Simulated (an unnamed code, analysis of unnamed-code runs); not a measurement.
# Migration in BaSiO3 (P2_12_12_1): V_O hop (2.7 Å), charge 0, part 3 of 4

How high is the barrier when O changes place in BaSiO3 (P2_12_12_1)? The case: V_O hop (2.7 Å), charge 0, in a cell of 40 host atoms with 1 O taken out.

unnamed code; plane-wave PAW DFT, PBEsol; nudged elastic band between two relaxed defect structures.

So far: Starting point; Relaxation of the start point, charge 0; Relaxation of the end point, charge 0.

## 4. Nudged elastic band, charge 0

5 movable images are laid between the ends on a pair-potential path, which keeps atoms from colliding in the first guess. Each image feels the true force across the path and a spring force along it. The highest image is set to climb to the top of the path.

This step: plane-wave PAW DFT, PBEsol; nudged elastic band between two relaxed defect structures.

q0.neb/input.yaml

```yaml
crystal:
  lattice:
    - [4.55150993, 5.57214019, 0.0]
    - [-4.55150993, 5.57214019, 0.0]
    - [0.0, 0.0, 12.45173061]
  atoms:
    - { symbol: Ba, position: [0.27147432, 0.54004757, 0.85550431] }
    - { symbol: Ba, position: [0.7764881, 0.04373334, 0.84805619] }
    - { symbol: Ba, position: [0.46125583, 0.22813068, 0.1373029] }
    - { symbol: Ba, position: [0.95728939, 0.72958422, 0.13903643] }
    - { symbol: Ba, position: [0.28362986, 0.03322676, 0.64351753] }
    - { symbol: Ba, position: [0.80038471, 0.51217433, 0.64261585] }
    - { symbol: Ba, position: [0.47894367, 0.702172, 0.35485204] }
    - { symbol: Ba, position: [0.98566275, 0.20590677, 0.35734979] }
    - { symbol: Si, position: [0.24284762, 0.06130356, 0.92496095] }
    - { symbol: Si, position: [0.74006732, 0.56329874, 0.92481576] }
    - { symbol: Si, position: [0.43715365, 0.75944271, 0.07261551] }
    - { symbol: Si, position: [0.93867528, 0.25812785, 0.07065928] }
    - { symbol: Si, position: [0.31786953, 0.51227567, 0.58236902] }
    - { symbol: Si, position: [0.80532727, 0.98383708, 0.57722932] }
    - { symbol: Si, position: [0.01321641, 0.68655468, 0.42701244] }
    - { symbol: Si, position: [0.5102562, 0.19773563, 0.43033371] }
    - { symbol: O, position: [0.41603176, 0.16699775, 0.90202901] }
    - { symbol: O, position: [0.91137619, 0.67186826, 0.90265723] }
    - { symbol: O, position: [0.32777053, 0.58802168, 0.09318274] }
    - { symbol: O, position: [0.82880956, 0.08577585, 0.08673347] }
    - { symbol: O, position: [0.90663516, 0.1482065, 0.62217842] }
    - { symbol: O, position: [0.34112288, 0.08031731, 0.41925685] }
    - { symbol: O, position: [0.83971528, 0.57736729, 0.40896201] }
    - { symbol: O, position: [0.18164472, 0.93168873, 0.83163349] }
    - { symbol: O, position: [0.68136143, 0.43398209, 0.83049259] }
    - { symbol: O, position: [0.06415689, 0.31151276, 0.16868519] }
    - { symbol: O, position: [0.56491117, 0.81597638, 0.16871441] }
    - { symbol: O, position: [0.1831283, 0.41791413, 0.66563311] }
    - { symbol: O, position: [0.66724918, 0.90841825, 0.6614573] }
    - { symbol: O, position: [0.06628327, 0.81477019, 0.3297183] }
    - { symbol: O, position: [0.55929871, 0.31594182, 0.32768577] }
    - { symbol: O, position: [0.20577486, 0.52449528, 0.45735117] }
    - { symbol: O, position: [0.70907356, 0.03613361, 0.45641408] }
    - { symbol: O, position: [0.49387227, 0.32150964, 0.54483872] }
    - { symbol: O, position: [0.98151461, 0.80422254, 0.54402808] }
    - { symbol: O, position: [0.27119375, 0.95195041, 0.04448016] }
    - { symbol: O, position: [0.77239041, 0.45125749, 0.04359493] }
    - { symbol: O, position: [0.05496332, 0.23340082, 0.95343146] }
    - { symbol: O, position: [0.54915858, 0.72968738, 0.95450455] }
basis:
  ecutwfc: 420
  xc_grid: 2
hamiltonian:
  xc: pbesol
kpoints:
  mp_grid: { grid: [1, 1, 1], shift: [0.25, 0.25, 0.25] }
scf:
  occupations: { method: fixed }
  max_iter: 100
output:
  forces: true
neb:
  images: 5
  f_tol: 0.05
  climbing: true
  initial_path: idpp
  max_iterations: 45
  order_check: false
  final_atoms:
    - { symbol: Ba, position: [0.27467658, 0.54490781, 0.86171015] }
    - { symbol: Ba, position: [0.77452106, 0.04524166, 0.85566541] }
[... 2 atom lines left out ...]
    - { symbol: Ba, position: [0.29765435, 0.00855592, 0.6380832] }
    - { symbol: Ba, position: [0.77566472, 0.5243935, 0.6358115] }
[... 6 atom lines left out ...]
    - { symbol: Si, position: [0.29902112, 0.48722724, 0.58357651] }
[... 1 atom line left out ...]
    - { symbol: Si, position: [0.00878741, 0.68295504, 0.42763624] }
    - { symbol: Si, position: [0.50830555, 0.18794442, 0.428749] }
[... 7 atom lines left out ...]
    - { symbol: O, position: [0.18619519, 0.9336241, 0.83059433] }
    - { symbol: O, position: [0.68355478, 0.4379486, 0.8294149] }
[... 2 atom lines left out ...]
    - { symbol: O, position: [0.4203591, 0.66033514, 0.58807623] }
[... 3 atom lines left out ...]
    - { symbol: O, position: [0.19533106, 0.51191321, 0.45665967] }
[... 1 atom line left out ...]
    - { symbol: O, position: [0.47761207, 0.29833696, 0.5473476] }
    - { symbol: O, position: [0.98162535, 0.79973881, 0.54528334] }
[... 3 atom lines left out ...]
    - { symbol: O, position: [0.55272213, 0.73247223, 0.95429271] }
```

Run with:

```sh
$ dft run input.yaml --threads 4 --pin off --max-ram 7536MiB --backend cpu --events-out ev --progress --plain --runs-dir out
```

Numbers of over 12 decimals in the logs are rounded to 6 here.

Output:

```text
[...]
Warning: neb: disabling space-group detection — the band's intermediate images generally break the endpoint symmetry, so the full k-mesh is solved, and no spatial operation symmetrises the density, except that a semilocal band can use its path's symmetry [...]
[...]
parallel-image band execution: 4 concurrent image workers
NEB image 0
Crystal: 39 atoms, lattice volume = 631.593 Å³
Basis set: ecut = 420 eV, 12277 PW (Γ), exchange–correlation on 100×100×180 points (8 copies of the dense FFT grid, shifted against one another)
Bands: 164, of which v1, the nominal top of the filled ones, is band 125 counted from 1 (124 counted from 0)
Symmetry: 1 space group operations
k-points: 1
[...]
SCF iter   1: F=—  HF=-64829.803191 eV  |F-HF|=—  |Δ(HF+E_count)|=         —  Δρ=1.15e-2  dr2=7.64e-1  ethr=1.77e-3  ⟨swp⟩=6.0  Hψ=585  notcnv=0  defer=37
[...]
SCF iter  10: F=-64829.593278 eV  HF=-64829.593278 eV  |F-HF|=8.99e-9  |Δ(HF+E_count)|=   1.74e-8  Δρ=1.03e-6  dr2=7.01e-9  ethr=4.00e-11  ⟨swp⟩=4.0  Hψ=522  notcnv=0
SCF 1 converged in 10 iterations: F = -64829.593278 eV  dr2 = 7.01e-9
[...]
NSCF: frozen V_eff on 1 k-points
NEB image 6
SCF iter   1: F=—  HF=-64829.752656 eV  |F-HF|=—  |Δ(HF+E_count)|=         —  Δρ=1.14e-2  dr2=7.17e-1  ethr=1.77e-3  ⟨swp⟩=7.0  Hψ=595  notcnv=0  defer=36
[...]
SCF iter  10: F=-64829.565208 eV  HF=-64829.565208 eV  |F-HF|=9.74e-9  |Δ(HF+E_count)|=   1.90e-8  Δρ=1.05e-6  dr2=8.81e-9  ethr=4.00e-11  ⟨swp⟩=4.0  Hψ=530  notcnv=0
SCF 2 converged in 10 iterations: F = -64829.565208 eV  dr2 = 8.81e-9
[...]
NEB end point (image 0): max|allowed force component| = 1.405e-2 eV/Å (the criterion of neb.relax_end_points is 1.000e-2)
NEB end point (image 6): max|allowed force component| = 7.946e-3 eV/Å (the criterion of neb.relax_end_points is 1.000e-2)
NEB image 1
SCF iter   1: F=—  HF=-64829.341700 eV  |F-HF|=—  |Δ(HF+E_count)|=         —  Δρ=1.15e-2  dr2=7.98e-1  ethr=1.77e-3  ⟨swp⟩=6.0  Hψ=595  notcnv=0  defer=37
[...]
SCF iter  10: F=-64829.118355 eV  HF=-64829.118355 eV  |F-HF|=8.24e-9  |Δ(HF+E_count)|=   6.12e-9  Δρ=1.21e-6  dr2=9.68e-9  ethr=4.00e-11  ⟨swp⟩=4.0  Hψ=522  notcnv=0
SCF 3 converged in 10 iterations: F = -64829.118355 eV  dr2 = 9.68e-9
NEB image 2
SCF iter   1: F=—  HF=-64827.640714 eV  |F-HF|=—  |Δ(HF+E_count)|=         —  Δρ=1.22e-2  dr2=1.16e0  ethr=1.77e-3  ⟨swp⟩=6.0  Hψ=597  notcnv=0  defer=36
[...]
SCF iter  11: F=-64827.304958 eV  HF=-64827.304958 eV  |F-HF|=6.68e-9  |Δ(HF+E_count)|=  2.33e-10  Δρ=9.13e-7  dr2=7.02e-9  ethr=4.00e-11  ⟨swp⟩=5.0  Hψ=487  notcnv=0
SCF 4 converged in 11 iterations: F = -64827.304958 eV  dr2 = 7.02e-9
NEB image 3
SCF iter   1: F=—  HF=-64825.529666 eV  |F-HF|=—  |Δ(HF+E_count)|=         —  Δρ=1.34e-2  dr2=1.85e0  ethr=1.77e-3  ⟨swp⟩=6.0  Hψ=601  notcnv=0  defer=36
[...]
SCF iter  11: F=-64824.985925 eV  HF=-64824.985925 eV  |F-HF|=8.96e-9  |Δ(HF+E_count)|=   1.64e-8  Δρ=1.21e-6  dr2=1.14e-8  ethr=4.00e-11  ⟨swp⟩=6.0  Hψ=545  notcnv=0
SCF 5 converged in 11 iterations: F = -64824.985925 eV  dr2 = 1.14e-8
NEB image 4
SCF iter   1: F=—  HF=-64827.684854 eV  |F-HF|=—  |Δ(HF+E_count)|=         —  Δρ=1.23e-2  dr2=1.22e0  ethr=1.77e-3  ⟨swp⟩=7.0  Hψ=592  notcnv=0  defer=36
[...]
SCF iter  11: F=-64827.331198 eV  HF=-64827.331198 eV  |F-HF|=4.63e-9  |Δ(HF+E_count)|=   1.11e-8  Δρ=9.06e-7  dr2=6.20e-9  ethr=4.00e-11  ⟨swp⟩=4.0  Hψ=478  notcnv=0
SCF 6 converged in 11 iterations: F = -64827.331198 eV  dr2 = 6.20e-9
NEB image 5
SCF iter   1: F=—  HF=-64829.326631 eV  |F-HF|=—  |Δ(HF+E_count)|=         —  Δρ=1.16e-2  dr2=7.99e-1  ethr=1.77e-3  ⟨swp⟩=8.0  Hψ=591  notcnv=0  defer=37
[...]
SCF iter  10: F=-64829.110158 eV  HF=-64829.110158 eV  |F-HF|=9.06e-9  |Δ(HF+E_count)|=   2.88e-9  Δρ=1.41e-6  dr2=1.52e-8  ethr=4.00e-11  ⟨swp⟩=5.0  Hψ=531  notcnv=0
SCF 7 converged in 10 iterations: F = -64829.110158 eV  dr2 = 1.52e-8
NEB iter   1: max|band force component| = 1.290e1 eV/Å  barrier→ = 4.6074 eV  barrier← = 4.5793 eV  Δτ_max = 0.2000 Å  (73 SCF iters)
NEB image 1
[...]
iter 1 solved again at ethr=2.96e-4 eV; its pass at ethr=3.10e-3 eV (dr2=7.41e-1 eV) is discarded
[...]
SCF iter   9: F=-64829.068663 eV  HF=-64829.068663 eV  |F-HF|=7.85e-8  |Δ(HF+E_count)|=   9.74e-8  Δρ=2.62e-6  dr2=5.29e-8  ethr=4.00e-11  ⟨swp⟩=3.0  Hψ=664  notcnv=0
SCF 8 converged in 9 iterations: F = -64829.068663 eV  dr2 = 5.29e-8
NEB image 2
[...]
SCF iter  10: F=-64828.071957 eV  HF=-64828.071957 eV  |F-HF|=9.66e-9  |Δ(HF+E_count)|=   3.21e-7  Δρ=2.20e-6  dr2=3.10e-8  ethr=4.00e-11  ⟨swp⟩=5.0  Hψ=544  notcnv=0
SCF 9 converged in 10 iterations: F = -64828.071957 eV  dr2 = 3.10e-8
NEB image 3
[...]
SCF iter  10: F=-64826.011287 eV  HF=-64826.011287 eV  |F-HF|=2.95e-8  |Δ(HF+E_count)|=   2.46e-7  Δρ=3.38e-6  dr2=7.05e-8  ethr=4.00e-11  ⟨swp⟩=5.0  Hψ=544  notcnv=0
SCF 10 converged in 10 iterations: F = -64826.011287 eV  dr2 = 7.05e-8
NEB image 4
[...]
SCF iter  10: F=-64828.479845 eV  HF=-64828.479845 eV  |F-HF|=7.06e-9  |Δ(HF+E_count)|=   1.77e-7  Δρ=1.67e-6  dr2=1.91e-8  ethr=4.00e-11  ⟨swp⟩=4.0  Hψ=543  notcnv=0
SCF 11 converged in 10 iterations: F = -64828.479845 eV  dr2 = 1.91e-8
NEB image 5
[...]
SCF iter   9: F=-64829.341060 eV  HF=-64829.341060 eV  |F-HF|=6.63e-8  |Δ(HF+E_count)|=   7.94e-8  Δρ=3.43e-6  dr2=6.96e-8  ethr=4.00e-11  ⟨swp⟩=3.0  Hψ=665  notcnv=0
SCF 12 converged in 9 iterations: F = -64829.341060 eV  dr2 = 6.96e-8
NEB iter   2: max|band force component| = 5.117e0 eV/Å  barrier→ = 3.5820 eV  barrier← = 3.5539 eV  Δτ_max = 0.2000 Å  (48 SCF iters)
NEB image 1
[...]
SCF iter   9: F=-64829.131193 eV  HF=-64829.131193 eV  |F-HF|=7.79e-8  |Δ(HF+E_count)|=   2.10e-7  Δρ=2.70e-6  dr2=5.44e-8  ethr=4.00e-11  ⟨swp⟩=3.0  Hψ=664  notcnv=0
SCF 13 converged in 9 iterations: F = -64829.131193 eV  dr2 = 5.44e-8
NEB image 2
[...]
SCF iter  10: F=-64828.385888 eV  HF=-64828.385888 eV  |F-HF|=2.19e-8  |Δ(HF+E_count)|=   1.90e-7  Δρ=3.05e-6  dr2=4.86e-8  ethr=4.00e-11  ⟨swp⟩=4.0  Hψ=543  notcnv=0
SCF 14 converged in 10 iterations: F = -64828.385888 eV  dr2 = 4.86e-8
NEB image 3
[...]
NEB iter  19: max|band force component| = 4.331e-1 eV/Å  barrier→ = 2.7063 eV  barrier← = 2.6782 eV  CI = image 3  Δτ_max = 0.1964 Å  (41 SCF iters)
NEB iter  20: max|band force component| = 4.698e-1 eV/Å  barrier→ = 2.6195 eV  barrier← = 2.5914 eV  CI = image 3  Δτ_max = 0.0998 Å  (42 SCF iters)
NEB iter  21: max|band force component| = 4.399e-1 eV/Å  barrier→ = 2.5741 eV  barrier← = 2.5460 eV  CI = image 3  Δτ_max = 0.0990 Å  (42 SCF iters)
NEB iter  22: max|band force component| = 3.940e-1 eV/Å  barrier→ = 2.5249 eV  barrier← = 2.4968 eV  CI = image 3  Δτ_max = 0.0956 Å  (41 SCF iters)
NEB iter  23: max|band force component| = 2.680e-1 eV/Å  barrier→ = 2.4796 eV  barrier← = 2.4515 eV  CI = image 3  Δτ_max = 0.0502 Å  (41 SCF iters)
NEB iter  24: max|band force component| = 1.784e-1 eV/Å  barrier→ = 2.4567 eV  barrier← = 2.4287 eV  CI = image 3  Δτ_max = 0.0302 Å  (38 SCF iters)
NEB iter  25: max|band force component| = 1.348e-1 eV/Å  barrier→ = 2.4461 eV  barrier← = 2.4181 eV  CI = image 3  Δτ_max = 0.0299 Å  (34 SCF iters)
NEB iter  26: max|band force component| = 1.370e-1 eV/Å  barrier→ = 2.4404 eV  barrier← = 2.4123 eV  CI = image 3  Δτ_max = 0.0197 Å  (33 SCF iters)
NEB iter  27: max|band force component| = 5.639e-2 eV/Å  barrier→ = 2.4380 eV  barrier← = 2.4099 eV  CI = image 3  Δτ_max = 0.0176 Å  (31 SCF iters)
NEB image 1
[...]
SCF iter   6: F=-64829.244805 eV  HF=-64829.244806 eV  |F-HF|=1.01e-8  |Δ(HF+E_count)|=   3.97e-8  Δρ=2.51e-6  dr2=3.48e-8  ethr=4.00e-11  ⟨swp⟩=4.0  Hψ=513  notcnv=0
SCF 138 converged in 6 iterations: F = -64829.244805 eV  dr2 = 3.48e-8
NEB image 2
[...]
SCF iter   7: F=-64828.738338 eV  HF=-64828.738338 eV  |F-HF|=4.20e-9  |Δ(HF+E_count)|=   2.80e-8  Δρ=1.29e-6  dr2=1.03e-8  ethr=4.00e-11  ⟨swp⟩=4.0  Hψ=512  notcnv=0
SCF 139 converged in 7 iterations: F = -64828.738338 eV  dr2 = 1.03e-8
NEB image 3
[...]
SCF iter   8: F=-64827.156124 eV  HF=-64827.156124 eV  |F-HF|=5.46e-9  |Δ(HF+E_count)|=   1.71e-8  Δρ=9.45e-7  dr2=6.53e-9  ethr=4.00e-11  ⟨swp⟩=4.0  Hψ=512  notcnv=0
SCF 140 converged in 8 iterations: F = -64827.156124 eV  dr2 = 6.53e-9
NEB image 4
[...]
SCF iter   7: F=-64829.332988 eV  HF=-64829.332988 eV  |F-HF|=5.95e-9  |Δ(HF+E_count)|=   2.34e-8  Δρ=1.38e-6  dr2=1.19e-8  ethr=4.00e-11  ⟨swp⟩=4.0  Hψ=511  notcnv=0
SCF 141 converged in 7 iterations: F = -64829.332988 eV  dr2 = 1.19e-8
NEB image 5
[...]
SCF iter   4: F=-64829.536074 eV  HF=-64829.536074 eV  |F-HF|=3.36e-9  |Δ(HF+E_count)|=   1.02e-7  Δρ=2.49e-6  dr2=3.57e-8  ethr=4.00e-11  ⟨swp⟩=3.0  Hψ=661  notcnv=0
SCF 142 converged in 4 iterations: F = -64829.536074 eV  dr2 = 3.57e-8
NEB image 1
[...]
NEB image 2
[...]
NEB image 4
[...]
NEB image 5
[...]
NEB image 3
[...]
the band table was solved once a step of the walk had ended and its energy, with any forces and stress, was formed, with the checks that follow a solve (914 applications of the Hamiltonian). They found nothing against the state; [...]
NEB iter  28: max|band force component| = 3.563e-2 eV/Å  barrier→ = 2.4372 eV  barrier← = 2.4091 eV  CI = image 3  Δτ_max = 0.0000 Å  (32 SCF iters)
SCF converged after 8 iterations
Free energy (F): -64827.156124 eV
[...]
Internal energy: -64827.156124 eV  (E = F + TS)
E sigma→0 (E₀):  -64827.156124 eV
Fermi energy:    8.334045 eV
[...]
--- Forces (eV/Å), atoms counted from 1 ---
  atom   1  Ba     0.00061052    -0.00750311     0.02590178
  atom   2  Ba     0.00173400    -0.00183956     0.01977856
  [... 2 atoms left out ...]
  atom   5  Ba     0.00500988    -0.00514392     0.00717131
  atom   6  Ba    -0.00691018    -0.00066199     0.00926354
  [... 6 atoms left out ...]
  atom  13  Si     0.03492377     0.02582400     0.01538028
  [... 1 atom left out ...]
  atom  15  Si    -0.01489260    -0.00483681    -0.02613219
  atom  16  Si     0.02713768     0.01046800    -0.02414481
  [... 11 atoms left out ...]
  atom  28  O     -0.01710952    -0.00180026    -0.01773505
  [... 3 atoms left out ...]
  atom  32  O     -0.00739353    -0.01623852    -0.00310032
  [... 1 atom left out ...]
  atom  34  O     -0.01973528    -0.00859095     0.00463537
  atom  35  O      0.00398127     0.01237408     0.01384398
  [... 4 atoms left out ...]
  max |Σ_I F_I| component: 1.89e-5 eV/Å
--- Band table (eV) ---
[...]
this run last wrote the band of iteration 28 to <dir>
--- NEB band (7 images, 28 band iterations, 1200 SCF iterations) ---
  forward barrier  = 2.437153 eV
  backward barrier = 2.409084 eV
  climbing image's point = of an order that was not read
  energies are F+E_penalty+E_count in eV, relative to image 0
  image     s (Å)  Δ vs image 0  max|band force component| (eV/Å)
      0    0.0000      0.000000                                 —
      1    1.0232      0.348472                          1.229e-2
      2    2.0463      0.854940                          3.563e-2
  *   3    3.0694      2.437153                          3.369e-2
      4    3.8474      0.260289                          2.264e-2
      5    4.6253      0.057204                          2.154e-3
      6    5.4032      0.028069                                 —
  climbing-image geometry (image 3):
  cell:  # Å, volume = 631.5929 Å³
    - [4.55150993, 5.57214019, 0.0]
    - [-4.55150993, 5.57214019, 0.0]
    - [0.0, 0.0, 12.45173061]
  atoms:
    - { symbol: Ba, position: [0.280639, 0.544463, 0.866845] }
    - { symbol: Ba, position: [0.783815, 0.046944, 0.844769] }
    - { symbol: Ba, position: [0.470101, 0.226552, 0.133542] }
    - { symbol: Ba, position: [0.962777, 0.736410, 0.138462] }
    - { symbol: Ba, position: [0.281113, -0.026140, 0.632903] }
    - { symbol: Ba, position: [0.760134, 0.508410, 0.637491] }
    - { symbol: Ba, position: [0.455309, 0.692005, 0.334857] }
    - { symbol: Ba, position: [0.981084, 0.205558, 0.355947] }
    - { symbol: Si, position: [0.249403, 0.067657, 0.923169] }
    - { symbol: Si, position: [0.755515, 0.563844, 0.927832] }
    - { symbol: Si, position: [0.448464, 0.766109, 0.071663] }
    - { symbol: Si, position: [0.950374, 0.262700, 0.072698] }
    - { symbol: Si, position: [0.300425, 0.519526, 0.568033] }
    - { symbol: Si, position: [0.795150, 0.980850, 0.576680] }
    - { symbol: Si, position: [-0.013701, 0.674206, 0.424513] }
    - { symbol: Si, position: [0.496832, 0.191451, 0.426517] }
    - { symbol: O, position: [0.425464, 0.170887, 0.903865] }
    - { symbol: O, position: [0.920829, 0.682043, 0.910165] }
    - { symbol: O, position: [0.343870, 0.597113, 0.106247] }
    - { symbol: O, position: [0.840267, 0.091085, 0.088390] }
    - { symbol: O, position: [0.904325, 0.138622, 0.624598] }
    - { symbol: O, position: [0.337220, 0.063456, 0.416103] }
    - { symbol: O, position: [0.800828, 0.584559, 0.403539] }
    - { symbol: O, position: [0.184128, 0.941881, 0.829695] }
    - { symbol: O, position: [0.712832, 0.426179, 0.834345] }
    - { symbol: O, position: [0.077505, 0.312450, 0.170670] }
    - { symbol: O, position: [0.578149, 0.834424, 0.162510] }
    - { symbol: O, position: [0.394552, 0.584660, 0.678446] }
    - { symbol: O, position: [0.653834, 0.910025, 0.660806] }
    - { symbol: O, position: [0.055838, 0.803515, 0.332652] }
    - { symbol: O, position: [0.543016, 0.311075, 0.324300] }
    - { symbol: O, position: [0.158128, 0.484888, 0.451422] }
    - { symbol: O, position: [0.702345, 0.046354, 0.457505] }
    - { symbol: O, position: [0.467212, 0.323675, 0.538976] }
    - { symbol: O, position: [0.959841, 0.792086, 0.542321] }
    - { symbol: O, position: [0.276450, 0.950265, 0.040288] }
    - { symbol: O, position: [0.784000, 0.457236, 0.048232] }
    - { symbol: O, position: [0.066384, 0.242097, 0.955392] }
    - { symbol: O, position: [0.554225, 0.721668, 0.952581] }
```

It took 16 min on 4 threads of Arm Neoverse V1, shared host; peak memory 2.6 GiB.

Images along the path:

```
image  path (Å)  energy (eV)      O28: x, y, z (Å)
    0     0.000       0.0000  -1.069, 3.349, 8.288
    1     1.023       0.3485  -1.300, 3.849, 8.418
    2     2.046       0.8549  -1.288, 4.720, 8.426
    3     3.069       2.4372  -0.865, 5.456, 8.448
    4     3.847       0.2603  -1.080, 5.550, 8.116
    5     4.625       0.0572  -1.125, 5.732, 7.837
    6     5.403       0.0281  -1.092, 6.022, 7.323
```

Read from the output:

* free energy: -64827.1561 eV
* barrier forward: 2.437 eV
* barrier backward: 2.409 eV
* end less start: 0.02807 eV
* hop length: 2.842 Å

Track of the atom that was set to move:

```
image   x (Å)  y (Å)  z (Å)  nearest neighbour  distance (Å)
    0  -1.069  3.349  8.288                 Si         1.655
    1    -1.3  3.849  8.418                 Si         1.634
    2  -1.288   4.72  8.426                 Si          1.62
    3  -0.865  5.456  8.448                 Si         1.642
    4   -1.08   5.55  8.116                 Si         1.654
    5  -1.125  5.732  7.837                 Si         1.653
    6  -1.092  6.022  7.323                 Si         1.658
```

The band met its tolerance of 0.05 eV/Å after 28 iterations, with image 3 on top (the start counts as 0). O28, which moves farthest between the ends, has 1 Si at 1.65 Å nearest at the start and 1 Si at 1.64 Å at the top.

(Continued in part 4 of 4.)

[Logs are printed without paths, hosts, clocks, repeated set-up lines and the standing remarks that a program may print on its own settings, such as how far it seeks lower states.]

[Hosts, paths, dates, database ids (printed as entryN), source tags and the programs' standing remarks are cut or masked in the printed files.]
